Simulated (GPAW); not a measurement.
# Dielectric function and optical constants of CdTe

Aim: the dielectric function of CdTe, and the optical constants that follow from it. The cell comes from an older database entry, whose edges can differ from later determinations, mostly by under a per cent.

Main program and level: GPAW 26.7.0; DFT, PBE, plane-wave PAW (GPAW data sets), scalar-relativistic, RPA, optical limit.

The database entry behind the starting cell differs from later determinations by our own check (an axis about 1.1 % short against later determinations), so it need not match the best structure at ambient conditions.

### 1. Starting point

Symmetry: F-43m, No. 216, cubic system. The conventional cell has a = 6.410 Å, b = 6.410 Å, c = 6.410 Å, α = 90.00°, β = 90.00°, γ = 90.00°. Nearest to Te lie 4 Cd at 2.78 Å. Nearest to Cd lie 4 Te at 2.78 Å. Farther neighbours and most contacts between anions are not listed.

Coordinates:

```xyz
2
Lattice="0.0000 3.2050 3.2050 3.2050 0.0000 3.2050 3.2050 3.2050 0.0000" Properties=species:S:1:pos:R:3 pbc="T T T"
Te    4.8075    4.8075    4.8075
Cd    0.0000    0.0000    0.0000
```

### 2. Dielectric function, RPA

Transitions between filled and empty bands, summed over the zone, give the optical response, so mesh, band count and broadening shape it.

The induced potential is part of this response.

df.py reads:

```python
from gpaw.response.df import DielectricFunction

df = DielectricFunction('full.gpw', frequencies={'type': 'nonlinear', 'domega0': 0.03, 'omega2': 8},
                        ecut=50,
                        eta=0.15,
                        nbands=40,
                        txt='df.txt')
for direction in ['x']:
    df.get_dielectric_function(xc='RPA', direction=direction, filename=f'df_{direction}.csv')
```

On the command line:

```sh
$ OMP_NUM_THREADS=1 python df.py
```

Q: Predict the electronic dielectric constant ε∞, mean over x, y and z (RPA); and main peak of Im epsilon, first axis.

At this level (PBE, RPA) CdTe has ε∞ = 8.63 and n = 3.09 at 1550 nm, and Im ε peaks at 4.4 eV. Local fields change the static value along x from 9.58 to 8.63 (-10 %). Distinct maxima of Im ε, read by a parabola through the highest points, lie at 2.63 eV (6.3), 3.45 eV (7.7), 4.42 eV (12) and 5.19 eV (9.0).

* electronic dielectric constant ε∞, mean over x, y and z (by symmetry where fewer were run) (RPA): 8.63
* main peak of Im epsilon, first axis: 4.42 eV

Excitons and phonon-assisted transitions are missing; PBE gaps are as a rule too small, which pulls the onset down and ε∞ up. Spin-orbit coupling is left out although heavy atoms are present. The sum runs over mesh points, so small or evenly spaced maxima can still be ripples of the mesh. In this version of GPAW the matrix elements of the optical limit are incomplete, which can lower ε − 1 by up to a tenth where first-row anions or d states rule, and shift it by more in d metals.

Measured cost of this study's runs, whether or not they are used above (GPAW, PBE, CdTe, 2 atoms, cutoff 500 eV), all on 1 thread of Intel Xeon Platinum 8488C (Sapphire Rapids), shared host:

| run | k-mesh | local-field cutoff | wall time |
| --- | --- | --- | --- |
| SCF | 6×6×6 | – | 6 s |
| states at fixed density | 9×9×9 | – | 49 s |
| dielectric function | 9×9×9 | 50 eV | 7.2 s |

Each time is that of one step. Some steps read the files of earlier runs, which need not all be listed here.

[Machine, clock and banner lines and Python warnings are left out of the logs.]

[Logs are printed without paths, hosts, clocks, repeated set-up lines and the standing remarks that a program may print on its own settings, such as how far it seeks lower states.]

[Hosts, paths, dates, database ids (printed as entryN), source tags and the programs' standing remarks are cut or masked in the printed files.]
